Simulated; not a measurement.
# Rb2PtF6 (P-3m1): V_Rb, q = 0

How does the lattice of Rb2PtF6 (P-3m1) respond to V_Rb at charge 0, and which states lie at the filling edge? The model is a cell of 36 host atoms with 1 Rb taken out.

Program: an electronic-structure code. Level of theory: plane-wave PAW DFT, PBEsol; relaxation of a defect supercell. Results are calculated unless marked as measured.

## Step 1: Starting point

The cell holds 35 atoms: 7 Rb, 4 Pt and 24 F. Its edges and angles: a = 11.370 Å, b = 11.370 Å, c = 7.650 Å, α = 105.4°, β = 105.4°, γ = 129.9°. It derives from Rb2PtF6 (space group P-3m1). Nearest the centre at fractional (0.691, 0.524, 0.500): F26 at 2.99 Å, F34 at 2.99 Å, F28 at 2.99 Å, F18 at 2.99 Å, F23 at 2.99 Å, F15 at 2.99 Å, F12 at 2.99 Å, F19 at 2.99 Å.

Known beforehand: the electronic dielectric constant, (2.49, 2.49, 2.36), and the static one, (6.36, 6.36, 7.28), computed on the host (DFPT, PBEsol).

The cell's shortest repeat is 7.7 Å.

The total moment is held at 1 μB.

## Step 2: Geometry, PBEsol

Each atom starts 0.05 Å or so off its site in a random direction: a symmetric start keeps its symmetry, and would miss off-centre moves and Jahn–Teller distortions. Forces are taken at the zone centre alone. The electron count is odd, so at least one spin is unpaired; this run locks the moment at 1 μB.

A first try with fixed occupations did not converge (60 cycles in all, 20 s). This run has a Fermi–Dirac width of 0.01 eV.

File q0_M1.relax_smeared/input.yaml:

```yaml
crystal:
  lattice:
    - [-8.92170344, 5.15094794, 4.81179522]
    - [8.92170344, -5.15094794, 4.81179522]
    - [2.97390118, 5.15094788, -4.81179522]
  atoms:
    - { symbol: Rb, position: [0.190898, 0.024231, 0.5] }
    - { symbol: Rb, position: [0.190898, 0.524231, 0.0] }
    - { symbol: Rb, position: [0.690898, 0.024231, 0.0] }
    - { symbol: Rb, position: [0.690898, 0.524231, 0.5] }
    - { symbol: Rb, position: [0.309102, 0.475769, 0.5] }
    - { symbol: Rb, position: [0.309102, 0.975769, 0.0] }
    - { symbol: Rb, position: [0.809102, 0.475769, 0.0] }
    - { symbol: Rb, position: [0.809102, 0.975769, 0.5] }
    - { symbol: Pt, position: [0.0, 0.0, 0.0] }
    - { symbol: Pt, position: [0.0, 0.5, 0.5] }
    - { symbol: Pt, position: [0.5, 0.0, 0.5] }
    - { symbol: Pt, position: [0.5, 0.5, 0.0] }
    - { symbol: F, position: [0.469915, 0.310968, 0.0] }
    - { symbol: F, position: [0.469915, 0.810968, 0.5] }
    - { symbol: F, position: [0.969915, 0.310968, 0.5] }
    - { symbol: F, position: [0.969915, 0.810968, 0.0] }
    - { symbol: F, position: [0.231494, 0.310968, 0.76158] }
    - { symbol: F, position: [0.231494, 0.810968, 0.26158] }
    - { symbol: F, position: [0.731494, 0.310968, 0.26158] }
    - { symbol: F, position: [0.731494, 0.810968, 0.76158] }
    - { symbol: F, position: [0.469915, 0.049388, 0.73842] }
    - { symbol: F, position: [0.469915, 0.549388, 0.23842] }
    - { symbol: F, position: [0.969915, 0.049388, 0.23842] }
    - { symbol: F, position: [0.969915, 0.549388, 0.73842] }
    - { symbol: F, position: [0.030085, 0.189032, 0.0] }
    - { symbol: F, position: [0.030085, 0.689032, 0.5] }
    - { symbol: F, position: [0.530085, 0.189032, 0.5] }
    - { symbol: F, position: [0.530085, 0.689032, 0.0] }
    - { symbol: F, position: [0.268506, 0.189032, 0.23842] }
    - { symbol: F, position: [0.268506, 0.689032, 0.73842] }
    - { symbol: F, position: [0.768506, 0.189032, 0.73842] }
    - { symbol: F, position: [0.768506, 0.689032, 0.23842] }
    - { symbol: F, position: [0.030085, 0.450612, 0.26158] }
    - { symbol: F, position: [0.030085, 0.950612, 0.76158] }
    - { symbol: F, position: [0.530085, 0.450612, 0.76158] }
    - { symbol: F, position: [0.530085, 0.950612, 0.26158] }
  supercell: [1, 1, 1]
  defects: [{ vacancy: 3 }]
basis:
  ecutwfc: 420
  xc_grid: 2
hamiltonian:
  xc: pbesol
  pseudopotentials: { kind: paw, paw: { folder: soft_1 }, xc_functional: pbe }
kpoints:
  mp_grid: { grid: [1, 1, 1] }
magnetization:
  spin_polarized: true
  initial_magnetization: 1
  spin_locking: { lock_magnetization: hard }
scf:
  occupations: { method: fermi_dirac, width: 0.01 }
  max_iter: 60
output:
  forces: true
  charged_corrections:
    epsilon: [2.49, 2.49, 2.36]
    static_epsilon: [6.36, 6.36, 7.28]
    defect_position: [0.690897, 0.524231, 0.5]
relax:
  f_tol: 0.02
  max_steps: 60
  random_displacement: { amplitude: 0.05, seed: 5044 }
checkpoint:
  write: "../q0_M1.relax_smeared.run"
  compress: false
  write_wavefunctions: true
  write_every: 100000
```

Command:

```sh
> dft run input.yaml --threads 8 --pin off --max-ram 17899MiB --backend cpu --events-out ev --progress --plain --runs-dir out
```

Numbers of over 12 decimals in the logs are rounded to 6 here.

Log:

```text
[... repeated set-up lines and file paths are left out, and long positions are rounded to six places ...]
Engine: dft, aarch64-unknown-linux-gnu
Pseudopotentials: kind: paw
Pseudopotential: Rb, paw, valence charge 9, recommended cutoff 420 eV (normal), soft_1/Rb.paw
Pseudopotential: Pt, paw, valence charge 18, recommended cutoff 420 eV (normal), soft_1/Pt.paw
Pseudopotential: F, paw, valence charge 7, recommended cutoff 420 eV (normal), soft_1/F.paw
Functional definition: PBEsol
  exchange = pbesol_x
  correlation = pbesol_c
Crystal: 35 atoms, lattice volume = 589.672 Å³
Basis set: ecut = 420 eV, 11481 PW (Γ), exchange–correlation on 160×160×108 points (8 copies of the dense FFT grid, shifted against one another)
Bands: 187, of which v1, the nominal top of the filled ones, is band 152 counted from 1 (151 counted from 0)
Symmetry: 1 space group operations
k-points: 1
Non-local potential: Rb, projectors of the file, l = 0: 3, l = 1: 2, l = 2: 2
Non-local potential: Pt, projectors of the file, l = 0: 3, l = 1: 2, l = 2: 2, l = 3: 1
Non-local potential: F, projectors of the file, l = 0: 2, l = 1: 2, l = 2: 1
PAW form: soft (Blöchl's): semilocal exchange-correlation on the pseudo side does not see the compensation charge
PAW frozen core: Rb, regenerated for the run's functional, and the local potential with it (the file was generated under x = pbe(κ = 0.804, μ = 0.219515), c = pbe(β = 0.066725))
PAW frozen core: Pt, regenerated for the run's functional, and the local potential with it (the file was generated under x = pbe(κ = 0.804, μ = 0.219515), c = pbe(β = 0.066725))
PAW frozen core: F, regenerated for the run's functional, and the local potential with it (the file was generated under x = pbe(κ = 0.804, μ = 0.219515), c = pbe(β = 0.066725))
PAW one-centre angular grid: Rb, 110 points (default); XC on 64 Gauss nodes
PAW one-centre angular grid: Pt, 590 points (default); XC on 64 Gauss nodes
PAW one-centre angular grid: F, 110 points (default); XC on 64 Gauss nodes
Initial density: superposition of atomic densities (chi_scale 0.1, normalization cell, long waves kept (reshape's long-wave potential 0.54 eV rms))
Starting moments: Σ|m| = 1 μB on 35 of 35 sites
Initial wavefunctions: pseudopotential atomic-orbital guess
Functional: x = pbesol(κ = 0.804, μ = 0.123457), c = pbesol(β = 0.046)
SCF iter   1: F=—  HF=-91303.897641 eV  |F-HF|=—  |Δ(HF+E_count)|=         —  Δρ=7.09e-2 (↑7.09e-2 ↓7.09e-2)  dr2=9.92e1  dr2_m=1.22e-1  M=1.000 μB ∫|m|=1.044 μB  β_m=0.30  ethr=3.10e-3  ⟨swp⟩=6.0  Hψ=1458  notcnv=0  defer=35
preconditioner: auto → Resta (q_TF=auto, 2.442 Å⁻¹)  ε∞=4.5  [insulator: Δε(μ)=0.121 eV  Ē_g=13.185 eV  σ=0.010 eV  W_gap=1.00  n_scr=138 (ndim 8)  ℏωp=24.5 eV  f_vac=0.060  D(μ)=0.47/eV (n_scr^D=0)  ε∞_Penn≈4.5]
spin=Collinear: Resta preconditioning applied to the charge; magnetization (m = ρ↑ − ρ↓) channel mixes plain (no charge-response kernel on spin).
SCF iter   2: F=—  HF=-91273.087906 eV  |F-HF|=—  |Δ(HF+E_count)|=    3.08e1  Δρ=3.16e-2 (↑3.16e-2 ↓3.09e-2)  dr2=2.58e1  dr2_m=6.04e-2  M=1.000 μB ∫|m|=1.040 μB  β_m=0.41  ethr=3.10e-3  ⟨swp⟩=3.0  Hψ=724  notcnv=0  defer=52
SCF iter   3: F=—  HF=-91271.491419 eV  |F-HF|=—  |Δ(HF+E_count)|=    1.60e0  Δρ=1.45e-2 (↑1.42e-2 ↓1.45e-2)  dr2=6.86e0  dr2_m=1.83e-2  M=1.000 μB ∫|m|=1.043 μB  β_m=0.70  ethr=3.10e-3  ⟨swp⟩=2.0  Hψ=660  notcnv=0  defer=52
SCF iter   4: F=—  HF=-91276.024517 eV  |F-HF|=—  |Δ(HF+E_count)|=    4.53e0  Δρ=7.21e-3 (↑3.93e-3 ↓7.21e-3)  dr2=8.32e-1  dr2_m=3.77e-2  M=1.000 μB ∫|m|=1.067 μB  β_m=0.69  ethr=2.26e-3  ⟨swp⟩=3.0  Hψ=673  notcnv=0  defer=53
SCF iter   5: F=—  HF=-91275.964688 eV  |F-HF|=—  |Δ(HF+E_count)|=   5.98e-2  Δρ=2.62e-3 (↑2.07e-3 ↓2.62e-3)  dr2=1.40e-1  dr2_m=3.36e-3  M=1.000 μB ∫|m|=1.046 μB  β_m=0.75  ethr=2.75e-4  ⟨swp⟩=2.0  Hψ=731  notcnv=0  defer=54
SCF iter   6: F=—  HF=-91276.000359 eV  |F-HF|=—  |Δ(HF+E_count)|=         —  Δρ=1.42e-3 (↑9.17e-4 ↓1.42e-3)  dr2=3.90e-2  dr2_m=1.37e-3  M=1.000 μB ∫|m|=1.041 μB  β_m=0.75  ethr=4.61e-5  ⟨swp⟩=2.0  Hψ=685  notcnv=0  defer=54
Mixer restart at iter 6: flushing history
SCF iter   7: F=—  HF=-91276.009748 eV  |F-HF|=—  |Δ(HF+E_count)|=   9.39e-3  Δρ=1.52e-3 (↑5.26e-4 ↓1.52e-3)  dr2=3.30e-2  dr2_m=2.36e-3  M=1.000 μB ∫|m|=1.041 μB  β_m=0.66  ethr=1.29e-5  ⟨swp⟩=2.0  Hψ=633  notcnv=0  defer=54
SCF iter   8: F=—  HF=-91276.011974 eV  |F-HF|=—  |Δ(HF+E_count)|=   2.23e-3  Δρ=4.52e-4 (↑2.82e-4 ↓4.52e-4)  dr2=6.11e-3  dr2_m=1.67e-4  M=1.000 μB ∫|m|=1.040 μB  β_m=0.79  ethr=1.09e-5  ⟨swp⟩=2.0  Hψ=419  notcnv=0  defer=54
SCF iter   9: F=—  HF=-91276.014808 eV  |F-HF|=—  |Δ(HF+E_count)|=   2.83e-3  Δρ=3.01e-4 (↑3.01e-4 ↓3.01e-4)  dr2=1.84e-3  dr2_m=1.82e-5  M=1.000 μB ∫|m|=1.040 μB  β_m=0.66  ethr=2.02e-6  ⟨swp⟩=2.0  Hψ=544  notcnv=0  defer=54
SCF iter  10: F=—  HF=-91276.015404 eV  |F-HF|=—  |Δ(HF+E_count)|=   5.96e-4  Δρ=6.97e-5 (↑5.73e-5 ↓6.97e-5)  dr2=1.73e-4  dr2_m=2.94e-6  M=1.000 μB ∫|m|=1.040 μB  β_m=0.83  ethr=6.07e-7  ⟨swp⟩=2.0  Hψ=614  notcnv=0  defer=54
SCF iter  11: F=—  HF=-91276.015563 eV  |F-HF|=—  |Δ(HF+E_count)|=   1.59e-4  Δρ=4.73e-5 (↑3.73e-5 ↓4.73e-5)  dr2=3.99e-5  dr2_m=9.70e-7  M=1.000 μB ∫|m|=1.040 μB  β_m=0.77  ethr=5.70e-8  ⟨swp⟩=2.0  Hψ=670  notcnv=0  defer=54
[...]
SCF converged after 17 iterations
Stability checked in part: among states of this total moment the steps that led to this state did not find it unstable. No probe was made; neither looks for a lower state of another moment (fixed_total_moment; see scf.lower_state_search)
Magnetization: 1.0000 μB (152.0000 up, 151.0000 down)
Absolute magnetization: 1.0416 μB (∫|ρ↑−ρ↓|, with the PAW one-centre terms)
Spin contamination: 0.0002 ħ² per cell (⟨S²⟩ above its minimum at these occupations)
Per-site moments (μB) at R_I (Å): [(-6.167396284339703e-5, 1.195915), (-2.249748972392473e-5, 1.200744), (-1.5684967552365058e-5, 1.198677), [... 32 left out ...]
Free energy (F): -91276.912006 eV
Harris-Foulkes:  -91276.912006 eV  (|F-HF|=1.21e-9)
Internal energy: -91276.894980 eV  (E = F + TS)
E sigma→0 (E₀):  -91276.903493 eV
Entropy (-TS):   -0.017027 eV (-0.486 meV/atom)
Fermi energy:    3.537915 (↑ 4.828637, ↓ 3.537912) eV
--- Per-component energies (eV) ---
  E_band       = -3272.400234
  E_kinetic    = 8349.061562
  E_local      = -34180.983277  (includes V_loc(G=0)·N_el)
  E_nonlocal   = 4248.148508
  E_hartree    = 12957.674436
  E_xc         = -3591.603643
  E_vxc        = -4316.138629  (∫ρ·V_xc dr)
  E_paw        = -60135.742532  (= ΣΔE_a)
  E_vpaw       = -3287.859145  (= ΣTr[D̂ρ^β])
  E_aug_tail   = 0.021710  (compensation charges beyond the density's cutoff)
  E_ewald      = -18926.504191
  E_core_change = 3.032448  (= ΣΔE_core)
  E_smearing   = -0.017027  (= −TS)
  E_closure    = -0.000000  (closes the sum)
  Σ components = -91276.912006   (vs F -91276.912006, Δ=0.00e0)
--- Forces (eV/Å), atoms counted from 1 ---
  atom   1  Rb     0.00143649    -0.00147761    -0.00146032
  atom   2  Rb    -0.00057049     0.00031034     0.00017007
  atom   3  Rb    -0.00160940     0.00008928     0.00145185
  atom   4  Rb    -0.00098226    -0.00036029    -0.00038144
  atom   5  Rb    -0.00015338     0.00047222    -0.00015266
  atom   6  Rb    -0.00071929    -0.00018450     0.00010423
  atom   7  Rb     0.00150650    -0.00082893    -0.00029021
  atom   8  Pt     0.00218197     0.00049677     0.00040410
  atom   9  Pt    -0.00040146     0.00072595    -0.00141172
  atom  10  Pt    -0.00619090     0.00311975     0.00178734
  atom  11  Pt     0.00222085    -0.00310450    -0.00155391
  atom  12  F     -0.00000503     0.00067551    -0.00253579
  atom  13  F      0.00071731    -0.00063545    -0.00039501
  atom  14  F     -0.00009095     0.00058114     0.00068707
  atom  15  F      0.00012547     0.00124282    -0.00155203
  atom  16  F     -0.00039890     0.00061665    -0.00251143
  atom  17  F      0.00245991    -0.00171458     0.00089861
  atom  18  F      0.00057567     0.00153279    -0.00019645
  atom  19  F      0.00183031     0.00034813    -0.00048424
  atom  20  F      0.00244496    -0.00026047     0.00027368
  atom  21  F      0.00023934    -0.00054668     0.00045856
  atom  22  F     -0.00068638     0.00033406    -0.00365627
  atom  23  F      0.00029470     0.00106739     0.00043686
  atom  24  F      0.00046098    -0.00047621     0.00150914
[...]
atom  28  F     -0.00273394    -0.00193316    -0.00024950
  atom  29  F     -0.00195769    -0.00183369    -0.00027211
  atom  30  F     -0.00046773    -0.00011466     0.00124750
  atom  31  F      0.00082787     0.00180031     0.00234652
  atom  32  F      0.00083697    -0.00081471    -0.00051839
  atom  33  F     -0.00155832    -0.00104968     0.00202389
  atom  34  F     -0.00044611     0.00244518     0.00185763
  atom  35  F      0.00081390    -0.00001021     0.00069590
  max |Σ_I F_I| component: 3.66e-6 eV/Å
--- Band table (eV) ---
  k-point 0 ↑: bands = ["-95.9078", "-95.8986", "-95.8969", "-95.7661", [... 179 left out ...] "13.5585", "13.6381", "13.6733", "13.7979"]
  k-point 0 ↓: bands = ["-95.8175", "-95.8174", "-95.8160", "-95.7221", [... 179 left out ...] "13.5759", "13.6445", "13.6776", "13.8065"]
--- Relaxed structure (6 steps of the walk, 6 accepted, 0 SCFs on fresh bases) ---
  F+E_penalty+E_count = -91276.91200607 eV   max|allowed force component| = 6.191e-3 eV/Å
  atoms:
    - { symbol: Rb, position: [0.186833, 0.018421, 0.500970] }
    - { symbol: Rb, position: [0.185567, 0.521428, -0.002443] }
    - { symbol: Rb, position: [0.688792, 0.024620, 0.004375] }
    - { symbol: Rb, position: [0.330719, 0.483468, 0.501008] }
    - { symbol: Rb, position: [0.325511, 1.002857, 0.022275] }
    - { symbol: Rb, position: [0.804084, 0.481456, -0.020184] }
    - { symbol: Rb, position: [0.804244, 0.965537, 0.500954] }
    - { symbol: Pt, position: [-0.004045, -0.000675, 0.004300] }
    - { symbol: Pt, position: [0.007888, 0.505510, 0.500963] }
    - { symbol: Pt, position: [0.499103, -0.003388, 0.501053] }
    - { symbol: Pt, position: [0.492564, 0.495955, -0.002478] }
    - { symbol: F, position: [0.457631, 0.304556, -0.009381] }
    - { symbol: F, position: [0.469105, 0.807855, 0.501186] }
    - { symbol: F, position: [0.970536, 0.313405, 0.500855] }
    - { symbol: F, position: [0.967962, 0.814830, 0.011119] }
    - { symbol: F, position: [0.223975, 0.305106, 0.764266] }
    - { symbol: F, position: [0.231579, 0.807542, 0.263740] }
    - { symbol: F, position: [0.741946, 0.314275, 0.261447] }
    - { symbol: F, position: [0.729910, 0.815825, 0.770044] }
    - { symbol: F, position: [0.468655, 0.044783, 0.738151] }
    - { symbol: F, position: [0.460656, 0.546687, 0.231668] }
    - { symbol: F, position: [0.960608, 0.041694, 0.237540] }
    - { symbol: F, position: [0.980014, 0.552644, 0.739246] }
    - { symbol: F, position: [0.029063, 0.189465, 0.004452] }
    - { symbol: F, position: [0.048378, 0.697769, 0.501064] }
    - { symbol: F, position: [0.528967, 0.183806, 0.500964] }
    - { symbol: F, position: [0.525674, 0.686042, -0.002606] }
    - { symbol: F, position: [0.261524, 0.185541, 0.240874] }
    - { symbol: F, position: [0.275015, 0.694133, 0.739102] }
    - { symbol: F, position: [0.767300, 0.186983, 0.737601] }
    - { symbol: F, position: [0.760965, 0.688045, 0.225204] }
    - { symbol: F, position: [0.038308, 0.457018, 0.264064] }
    - { symbol: F, position: [0.036717, 0.963820, 0.776650] }
    - { symbol: F, position: [0.521591, 0.445551, 0.761008] }
    - { symbol: F, position: [0.530992, 0.950504, 0.264702] }
```

Wall time 74 s (8 threads of Arm Neoverse N1, shared host); peak memory 1.1 GiB; 8.8 min of CPU time.

The steps of the relaxation:

```tsv
step	energy less that of the first step (eV)	largest force component (eV/Å)
1	0.0000	4.2287
2	-0.8006	0.4436
3	-0.8836	0.1309
4	-0.8944	0.0906
5	-0.8958	0.0290
6	-0.8964	0.0062
```

The atoms that moved most (Å, from the sites as typed, ahead of the random displacement, the mean shift of all atoms taken out):

```tsv
atom	dx	dy	dz	length
Rb4	-0.129	0.075	0.139	0.203
Rb5	0.154	0.057	0.104	0.195
Rb6	0.028	-0.161	0.103	0.193
F25	-0.090	0.052	0.127	0.164
F31	0.012	-0.104	0.025	0.108
F33	0.096	0.041	0.025	0.108
F18	-0.072	0.034	0.069	0.105
F23	-0.066	0.037	0.063	0.098
```

Final coordinates:

```xyz
35
Lattice="-8.9217 5.1509 4.8118 8.9217 -5.1509 4.8118 2.9739 5.1509 -4.8118" Properties=species:S:1:pos:R:3 pbc="T T T"
Rb   -0.0127    3.4480   -1.4229
Rb    2.9892   -1.7426    3.4137
Rb   -5.9125    3.4437    3.4117
Rb    2.8527    1.7939    1.5070
Rb    6.1093   -3.3742    6.2847
Rb   -2.9384    1.5579    6.2829
Rb    2.9288    1.7496    6.1053
Pt    0.0429    0.0048   -0.0434
Pt    5.9294    0.0172    0.0598
Pt   -2.9930    5.1692   -0.0257
Pt    0.0229   -0.0302    4.7685
F    -1.3936    0.7402    3.7126
F     4.5127    0.8367    3.7329
F    -4.3732    5.9647    3.7680
F    -1.3331    0.8460    8.5249
F     2.9967    3.5188   -1.1317
F     5.9229   -1.6082    3.7310
F    -3.0380    3.5496    3.8243
F     3.0565    3.5239    3.7325
F    -1.5865    5.9855   -1.0813
F     1.4565    0.7502    3.7324
F    -7.4919    5.9568    3.6799
F    -1.6144    6.0092    3.8177
F     1.4443   -0.8033    1.0301
F     7.2838   -0.7640    1.1793
F    -1.5896    4.3583    1.0192
F     1.4230   -0.8395    5.8431
F     0.0384    1.6321    0.9921
F     5.9373    1.6482    1.1069
F    -2.9839    6.7885    1.0426
F     0.0192    1.5356    5.8887
F     4.5209   -0.7966    1.1128
F    10.5810   -0.7750    1.0773
F     1.5848    4.3116    0.9919
F     4.5300   -0.7974    5.8550
```

The largest force component ends at 0.0062 eV/Å, within the tolerance of 0.02 eV/Å. The energy fell by 0.90 eV, counted from the randomly displaced start.

Neighbours of the ideal centre at the end:

```tsv
atom	distance (Å)
F28	3.041
F26	3.041
F12	3.045
F34	3.046
F15	3.055
F23	3.063
F18	3.064
F21	3.067
F19	3.072
F31	3.098
F33	3.104
```

## Step 3: A series in cutoff

File q0_M1.e250/input.yaml:

```yaml
crystal:
  checkpoint: "../q0_M1.relax_smeared.run"
  host: checkpoint
basis:
  ecutwfc: 250
  xc_grid: 2
hamiltonian:
  xc: pbesol
  pseudopotentials: { kind: paw, paw: { folder: soft_1 }, xc_functional: pbe }
kpoints:
  mp_grid: { grid: [1, 1, 1], shift: [0.25, 0.25, 0.25] }
magnetization:
  spin_polarized: true
  initial_magnetization: 1
  spin_locking: { lock_magnetization: hard }
scf:
  occupations: { method: fermi_dirac, width: 0.01 }
  max_iter: 60
output:
  forces: true
  charged_corrections:
    epsilon: [2.49, 2.49, 2.36]
    static_epsilon: [6.36, 6.36, 7.28]
    defect_position: [0.690897, 0.524231, 0.5]
  eigenvalues: true
checkpoint:
  write: "../q0_M1.e250.run"
  compress: false
  write_wavefunctions: false
  write_every: 100000
```

Single points on the same structure, on Arm Neoverse N1, shared host:

```tsv
setting	threads	energy less the last (eV)	largest force (eV/Å)	SCF cycles	time	peak memory (GiB)
ecutwfc 250	8	53.2764	0.333	22	17 s	0.89
ecutwfc 300	8	11.3753	0.179	21	21 s	1.1
ecutwfc 350	8	1.8980	0.088	20	22 s	1.3
ecutwfc 420	8	0.1248	0.107	25	34 s	1.6
ecutwfc 500	8	0.0391	0.106	26	43 s	2.0
ecutwfc 600	8	0.0144	0.103	23	49 s	2.3
ecutwfc 750	8	0.0000	0.102	24	71 s	3.2
```

## Step 4: Results

```
charge                                                                 : 0
total moment                                                           : 1.00 μB, locked in the input
energy gained in the first finished relaxation of this state as set up : 0.90 eV, from the randomly displaced start
largest displacement from the ideal sites                              : 0.20 Å
atoms nearest to the centre                                            : F 3.04, F 3.04, F 3.05, F 3.05, F 3.06, F 3.06, F 3.06, F 3.07, F 3.07, F 3.10, F 3.10 Å
```

What this shows: At charge 0 the cell relaxes by 0.90 eV from its start (a figure that depends in part on that start) in its first finished relaxation; after the last one (PBEsol) atoms stand up to 0.20 Å from the ideal sites. The energy fell by 0.896 eV from the randomly displaced start; against the sites as typed, Rb4 ends farthest off, by 0.20 Å, once the mean shift is taken out. Fixed occupations did not converge here, and a width of 0.01 eV did. The character of the states at the filling edge was not obtained, because no run with that analysis finished for this charge. Limits: sampling at the zone centre alone can move energies of charged and open-shell states by tenths of an eV or more in cells of this size; the images are only 7.7 Å apart; PBEsol makes the gap too small and tends to spread out bound carriers; spin–orbit coupling, which can matter with heavy atoms, is left out.

[Logs are printed without paths, hosts, clocks, repeated set-up lines and the standing remarks that a program may print on its own settings, such as how far it seeks lower states.]

[Hosts, paths, dates, database ids (printed as entryN), source tags and the programs' standing remarks are cut or masked in the printed files.]

[A defect's name tells the site on which it was built; relaxed atoms can leave that site.]

[For some hosts the program warned that the k-mesh of the response run may be too coarse for force constants and the static dielectric constant; such warnings are not shown here.]
